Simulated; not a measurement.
# Formation energy and levels of the interstitial N_i (void) in C (Fd-3m)

Aim: at which Fermi levels does N_i (void) in C (Fd-3m) change its charge? The model is a cell of 128 host atoms with 1 N put in.

Main program and level: unnamed code; place-levels on PBEsol runs: charge-transition levels and formation energies with image-charge correction and potential alignment at the atomic sites; PAW set soft_1.

Experimental background.

For C, diamond (bulk crystal), “Fermi level pinning by defects can explain the large reported carbon 1s binding energy variations in diamond” (2019, arxiv:1902.02958) quotes earlier work: band gap (band gap, experimental literature value) 5.5 eV [literature value quoted in passing in the introduction; temperature not stated].

## 1. Set-up

The cell holds 129 atoms: 128 C and 1 N. Cell: a = 10.052 Å, b = 10.052 Å, c = 10.052 Å, α = 60.0°, β = 60.0°, γ = 60.0°. It derives from C (space group Fd-3m). Nearest the centre at fractional (0.188, 0.688, 0.688): N129 at 0.00 Å, C61 at 1.54 Å, C55 at 1.54 Å, C31 at 1.54 Å, C63 at 1.54 Å, C54 at 1.78 Å, C56 at 1.78 Å, C62 at 1.78 Å.

The host's dielectric constants go in as inputs: 5.87 for the electrons alone, 5.87 with the ions, from a response run on this crystal (DFPT, PBEsol) at that run's own cell.

The cell's shortest repeat is 10.1 Å.

## 2. Charge states

Levels follow from differences of total energies between charge states, each relaxed by itself.

Random displacements of about 0.05 Å break the site symmetry at the start, so that the relaxation can reach a distorted minimum if there is one. Forces are taken at one point at (¼, ¼, ¼). The cell holds 1 electron more than the neutral one, with a uniform background that keeps it neutral on the whole.

The sampling was tested on the host first: at the k-points planned (1x1x1 shifted 0.25 0.25 0.25) its energy lies 0.034 eV an atom from the dense-mesh value, so the final energies take a denser sampling.

One of the inputs; charge, spin and start change from state to state.

qm1.relax_smeared/input.yaml

```yaml
crystal:
  lattice:
    - [0.0, 1.77688093, 1.77688093]
    - [1.77688093, 0.0, 1.77688093]
    - [1.77688093, 1.77688093, 0.0]
  atoms:
    - { symbol: C, position: [0.0, 0.0, 0.0] }
    - { symbol: C, position: [0.25, 0.25, 0.25] }
  supercell: [4, 4, 4]
  defects:
    - { interstitial: { symbol: "N", position: [0.1875, 0.6875, 0.6875] } }
total_charge: -1
basis:
  ecutwfc: 420
  xc_grid: 2
hamiltonian:
  xc: pbesol
  pseudopotentials: { kind: paw, paw: { folder: soft_1 }, xc_functional: pbe }
kpoints:
  mp_grid: { grid: [1, 1, 1], shift: [0.25, 0.25, 0.25] }
scf:
  occupations: { method: fermi_dirac, width: 0.01 }
  max_iter: 100
output:
  forces: true
  charged_corrections: { epsilon: 5.87, static_epsilon: 5.87 }
relax:
  f_tol: 0.02
  max_steps: 80
  random_displacement: { amplitude: 0.05, seed: 8236 }
checkpoint:
  write: "../qm1.relax_smeared.run"
  compress: false
  write_wavefunctions: true
  write_every: 100000
```

The run is started by

```sh
> dft run input.yaml --threads 4 --pin off --max-ram 7536MiB --backend cpu --events-out ev --progress --plain --runs-dir out
```

The relaxed structure is kept and the sampling changed to a 2×2×2 shifted mesh.

The run of this state that the levels use, under PBEsol:

qm1.point/input.yaml

```yaml
crystal:
  checkpoint: "../qm1.relax_smeared.run"
  host: checkpoint
total_charge: -1
basis:
  ecutwfc: 420
  xc_grid: 2
hamiltonian:
  xc: pbesol
  pseudopotentials: { kind: paw, paw: { folder: soft_1 }, xc_functional: pbe }
kpoints:
  mp_grid: { grid: [2, 2, 2], shift: [0.5, 0.5, 0.5] }
scf:
  occupations: { method: fermi_dirac, width: 0.01 }
  max_iter: 100
output:
  forces: true
  eigenvalues: true
  charged_corrections:
    epsilon: 5.87
    static_epsilon: 5.87
    defect_position: [0.1875, 0.6875, 0.6875]
  eigenstates: { localisation: true }
  populations: true
  band_densities: [{ bands: [v1, v1] }, { bands: [c1, c1] }]
  write_density: true
  write_potential: true
  volumetric_format: npy
checkpoint:
  read: "../qm1.relax_smeared.run"
  write: "../qm1.point.run"
  compress: false
  write_wavefunctions: false
  write_every: 100000
```

Relaxations under PBEsol at one point at (¼, ¼, ¼); times on 4 threads of Arm Neoverse V1, shared host:

```tsv
charge	moment (μB)	occupations	outcome	steps	largest displacement against the far atoms (Å)	time
−1	0	fixed	not converged	-	-	83 s
−1	0	fermi-dirac	converged	21	1.12	5.6 min
0	1	fixed	converged	20	1.00	13 min
+1	0	fixed	converged	16	1.11	4.4 min
−1	2	fixed	converged	18	1.10	10 min
+1	2	fixed	converged	19	1.19	11 min
```

Single points under PBEsol at a 2×2×2 shifted mesh; times on 4 threads of Arm Neoverse V1, shared host:

```tsv
charge	moment (μB)	occupations	outcome	time
−1	0	fermi-dirac	converged	2.3 min
0	1	fermi-dirac	converged	4.7 min
+1	0	fermi-dirac	converged	2.5 min
−1	2	fermi-dirac	converged	5.1 min
+1	2	fermi-dirac	converged	4.7 min
```

Distances (Å) from N129 to the nearest atoms after relaxation with PBEsol:

```tsv
charge	moment (μB)	1.	2.	3.	4.	5.	6.
−1	0	C 1.27	C 1.37	C 1.37	C 2.19	C 2.19	C 2.19
−1	2	C 1.27	C 1.38	C 1.39	C 2.18	C 2.19	C 2.19
0	1	C 1.27	C 1.28	C 1.84	C 1.95	C 1.95	C 2.22
+1	0	C 1.26	C 1.38	C 1.38	C 2.17	C 2.18	C 2.19
+1	2	C 1.25	C 1.25	C 1.91	C 1.92	C 2.08	C 2.12
```

## 3. Levels against the band edges, PBEsol

A charged cell interacts with its images and the background, and its potential has another zero than the host's. place-levels removes the first by a point-charge model, screened by the static dielectric constant since the ions have relaxed around the charge, and the second by comparing potentials at atoms far from the defect.

The host is a run of the defect-free crystal in the same cutoffs, grids and k-points, so that basis and sampling errors cancel in part in the differences. The host is run in a cell of 2 atoms on a matching mesh. Its band edges are searched through the zone by a band path, so the gap is smaller than, or equal to, that on the mesh. Chemical potentials are energies per atom of N (N2 molecule), run with the same functional and cutoff.

levels.point.yaml

```yaml
host:
  run: host.point.run
states: [qm1.point.run, q0_M1.point.run, qp1.point.run, qm1_M2.point.run, qp1_M2.point.run]
geometry_from:
  qm1.point.run: qm1.relax_smeared.run
  q0_M1.point.run: q0_M1.relax.run
  qp1.point.run: qp1.relax.run
  qm1_M2.point.run: qm1_M2.relax.run
  qp1_M2.point.run: qp1_M2.relax.run
  host.point.run: host.relax.run
chemical_potentials:
  "N":
    energy: -378.476431
    dataset: "<sha256 of the dataset>"
epsilon: 5.87
static_epsilon: 5.87
vertical:
  - { from: qm1.point.run, to: qm1.point_neutral.run }
  - { from: qp1.point.run, to: qp1.point_neutral.run }
  - { from: qm1_M2.point.run, to: qm1_M2.point_neutral.run }
  - { from: qp1_M2.point.run, to: qp1_M2.point_neutral.run }
```

The run is started by

```sh
> dft place-levels levels.point.yaml -- --threads 4 --pin off --max-ram 7536MiB
```

Numbers of over 12 decimals in the logs are rounded to 6 here.

What it wrote:

```text
[... repeated set-up lines and file paths are left out, and long positions are rounded to six places ...]
(+1/0) 1.618 eV above the valence edge, 2.402 eV under the conduction edge
(0/-1) 1.887 eV above the valence edge, 2.133 eV under the conduction edge
formation energy of charge +1: +9.368 eV with the Fermi level at the valence edge
formation energy of charge 0: +10.985 eV with the Fermi level at the valence edge
formation energy of charge -1: +12.873 eV with the Fermi level at the valence edge
vertical -1 to 0: no energy, since no alignment is typed
  the change from vertical[0].from (qm1.point.run) to vertical[0].to (qm1.point_neutral.run): by its potential at epsilon 5.87 it stands at 0.339 0.511 0.511, with an rms radius of about 1.6 Å (0.9 0.9 0.9 Å across the planes of the cell's vectors); [...]
vertical +1 to 0: no energy, since no alignment is typed
  the change from vertical[1].from (qp1.point.run) to vertical[1].to (qp1.point_neutral.run): by its potential at epsilon 5.87 it stands at 0.023 0.836 0.523, with an rms radius of about 1.6 Å (0.9 0.9 1.0 Å across the planes of the cell's vectors); [...]
vertical -1 to 0: no energy, since no alignment is typed
  the change from vertical[2].from (qm1_M2.point.run) to vertical[2].to (qm1_M2.point_neutral.run): by its potential at epsilon 5.87 it stands at 0.238 0.639 0.738, with an rms radius of about 5.4 Å (3.0 3.3 3.0 Å across the planes of the cell's vectors); [...]
vertical +1 to 0: no energy, since no alignment is typed
  the change from vertical[3].from (qp1_M2.point.run) to vertical[3].to (qp1_M2.point_neutral.run): by its potential at epsilon 5.87 it stands at 0.277 0.582 0.654, with an rms radius of about 1.7 Å (0.0 1.0 1.4 Å across the planes of the cell's vectors); [...]
  edges by pbesol, gap 4.020 eV; the host is sampled to repeats of 20.10 Å
  the defect's cells are sampled to repeats of 20.10 Å, like sampling
  charge +1: -31956.2448 eV with its correction of +0.505 eV, at epsilon 5.87, aligned at sites: +0.0449 eV, mean over 46 atomic sites at or beyond 5.03 Å from the defect at [0.1875, 0.6875, 0.6875], with +0.000001 for the charge's moments and without [...]
  charge 0: +0.000 eV for its dipole among its images, +0.000 omitted
  charge -1: -31925.6720 eV with its correction of +0.223 eV, at epsilon 5.87, aligned at sites: +0.1726 eV, mean over 46 atomic sites at or beyond 5.03 Å from the defect at [0.1875, 0.6875, 0.6875], with -0.000002 for the charge's moments and without [...]
  charge +1: states[4] (qp1_M2.point.run) stands 1.749 eV higher, with a moment of 2.00 μB against 0.00
  charge -1: states[3] (qm1_M2.point.run) stands 1.400 eV higher, with a moment of 2.00 μB against 0.00
  states[3] (qm1_M2.point.run): levels filled in part (TS 0.004 eV): its energy is of no whole electron's
  of states[2] (qp1.point.run): how wide its charge is, is not read beside other atoms or cores, and a band state would take no correction. [...]
  of states[0] (qm1.point.run): how wide its charge is, is not read beside other atoms or cores, and a band state would take no correction. [...]
  of states[3] (qm1_M2.point.run): how wide its charge is, is not read beside other atoms or cores, and a band state would take no correction. [...]
  of vertical[0].from (qm1.point.run): its displacements don't fall off away from the defect: farther atoms stand 0.015 Å off the host's places. [...]
  of vertical[0].to (qm1.point_neutral.run): its displacements don't fall off away from the defect: farther atoms stand 0.015 Å off the host's places. [...]
  of vertical[1].from (qp1.point.run): its displacements don't fall off away from the defect: farther atoms stand 0.014 Å off the host's places. [...]
  of vertical[1].to (qp1.point_neutral.run): its displacements don't fall off away from the defect: farther atoms stand 0.014 Å off the host's places. [...]
  vertical[2].from (qm1_M2.point.run): levels filled in part (TS 0.004 eV): its energy is of no whole electron's
  of vertical[2].from (qm1_M2.point.run): its displacements don't fall off away from the defect: farther atoms stand 0.015 Å off the host's places. [...]
  of vertical[2].to (qm1_M2.point_neutral.run): its displacements don't fall off away from the defect: farther atoms stand 0.015 Å off the host's places. [...]
  of vertical[3].to (qp1_M2.point_neutral.run): it set out from the moments of a save, which an earlier run chose (saved_moments_taken)
```

Wall time 1 s (4 threads of Arm Neoverse V1, shared host).

Levels between the charges placed, in eV above the valence top:

```tsv
	gap (eV)	(+1/0)	(0/−1)
PBEsol	4.02	1.62	1.89
```

Corrections by state:

```tsv
charge	moment (μB)	image terms and alignment (eV)	band filling (eV)	ε used	over the lowest of its charge, as the program ranks them, band filling apart (eV)
+1	0.0	0.505	-	5.87	0.000
0	1.0	0.000	-	-	0.000
−1	0.0	0.223	-	5.87	0.000
+1	2.0	0.468	-	5.87	1.749
−1	2.0	0.153	-	5.87	1.400
```

The charged structures listed were also run neutral, and place-levels reads from each pair, by the potential or the spins, how wide the charge is by which they differ; that can be the carrier of either run.

```tsv
charge	rms radius (Å)	spread where it is widest against the cell (Å)	wide from (Å)	reading
+1	1.6	0.95	1.42	narrow
−1	1.6	0.95	1.42	narrow
```

The neutral runs of these pairs need not share the spin of the lowest neutral state, and very wide values only mean spread over the cell.

From the program's caveats on the states, each cut to its opening words:

- charge +1, −1, −1 (2 μB): how wide its charge is, is not read beside other atoms or cores, and a band state would take no correction
- charge +1: the far atoms show a dipole or second moment of the defect's charge, for which the correction takes or leaves out 0.064 eV: further moments aren't read, and [...]
- charge +1: its displacements don't fall off away from the defect: farther atoms stand 0.014 Å off the host's places
- charge −1: the far atoms show a dipole or second moment of the defect's charge, for which the correction takes or leaves out 0.202 eV: further moments aren't read, and [...]
- charge −1, −1 (2 μB): its displacements don't fall off away from the defect: farther atoms stand 0.015 Å off the host's places
- charge −1 (2 μB): its moments are held at its close (magnetization.spin_locking), by a field of 0.951 eV a Bohr magneton, and its energy and levels are of the state that this [...]

Chemical potentials of the elements' reference phases, run alike. Formation energy by charge state (elemental references; gap 4.02 eV):

```tsv
charge	at valence top (eV)	at conduction bottom (eV)	correction included (eV)
+1	9.37	13.39	0.50
0	10.99	10.99	0.00
−1	12.87	8.85	0.22
```

(Fermi level (eV), lowest formation energy (eV)): (0.00, 9.37), (0.37, 9.73), (0.73, 10.10), (1.10, 10.46), (1.46, 10.83), (1.83, 10.99), (2.19, 10.68), (2.56, 10.31), (2.92, 9.95), (3.29, 9.58), (3.65, 9.22), (4.02, 8.85)

## 4. Summary of results

| Property | Result |
| --- | --- |
| gap of the host | 4.02 eV (PBEsol) |
| level (plus 1/0) | 1.62 eV above the valence top |
| level (0/minus 1) | 1.89 eV above the valence top |
| lowest of the charges placed, just above the valence top (0.02 eV) | +1 |
| lowest of the charges placed, just below the conduction bottom (0.02 eV) | −1 |
| lowest formation energy at mid-gap of the charges run, elemental references | 10.86 eV |
| standing of these levels | doubtful, see below |

**Reading.** Of the charges placed (−1, 0 and +1), the lowest changes at 1.62 eV (+1/0) and 1.89 eV (0/−1) above the valence top, in a gap of 4.02 eV. A neutral run at a charged structure lies 1.22 eV below the neutral state placed. Unless it holds a band carrier, charge 0 isn't at its lowest here, and with that energy the steps would read (+1/0) 0.40 eV and (0/−1) 3.11 eV, which can change which charges are lowest. Charges above +1 and below −1 were not placed, so these runs say nothing of levels that involve them. States placed: +1 at 0 μB and 2 μB; 0 at 1 μB; −1 at 0 μB and 2 μB. Other spin states or structures, where not listed, weren't placed. At charge −1, 0 and +1 the atom put in ends up to 1.2 Å from its starting place, so the name tells the start alone and the levels can join different sites. N is taken at its element; compounds, which aren't counted here, bound the chemical potentials and would shift these formation energies. What this leaves open: PBEsol makes the gap too small and tends to spread out bound carriers; where a gas molecule sets a chemical potential or the host's formation energy, its binding is uncorrected; force components of up to 0.33 eV/Å remain in a run at the final settings.

Calculation against experiment:

| quantity | measured | PBEsol |
| --- | --- | --- |
| band gap (least gap of the host) (eV) | 5.5 | 4.02 (-1.48 eV) |

Measured values from arxiv:1902.02958 (2019).

How well it matches: The band gap is off by -1.48 eV: a clear miss. Local and semilocal functionals usually give gaps below the measured ones. Zero-point and thermal motion shift the measured gap.

[Logs are printed without paths, hosts, clocks, repeated set-up lines and the standing remarks that a program may print on its own settings, such as how far it seeks lower states.]

[Hosts, paths, dates, database ids (printed as entryN), source tags and the programs' standing remarks are cut or masked in the printed files.]

[Where a table of states has a column of steps, it counts the stored structures, which are thinned; the runs took as many ionic steps or more.]

[A defect's name tells the site on which it was built; relaxed atoms can leave that site.]

[For some hosts the program warned that the k-mesh of the response run may be too coarse for force constants and the static dielectric constant; such warnings are not shown here.]
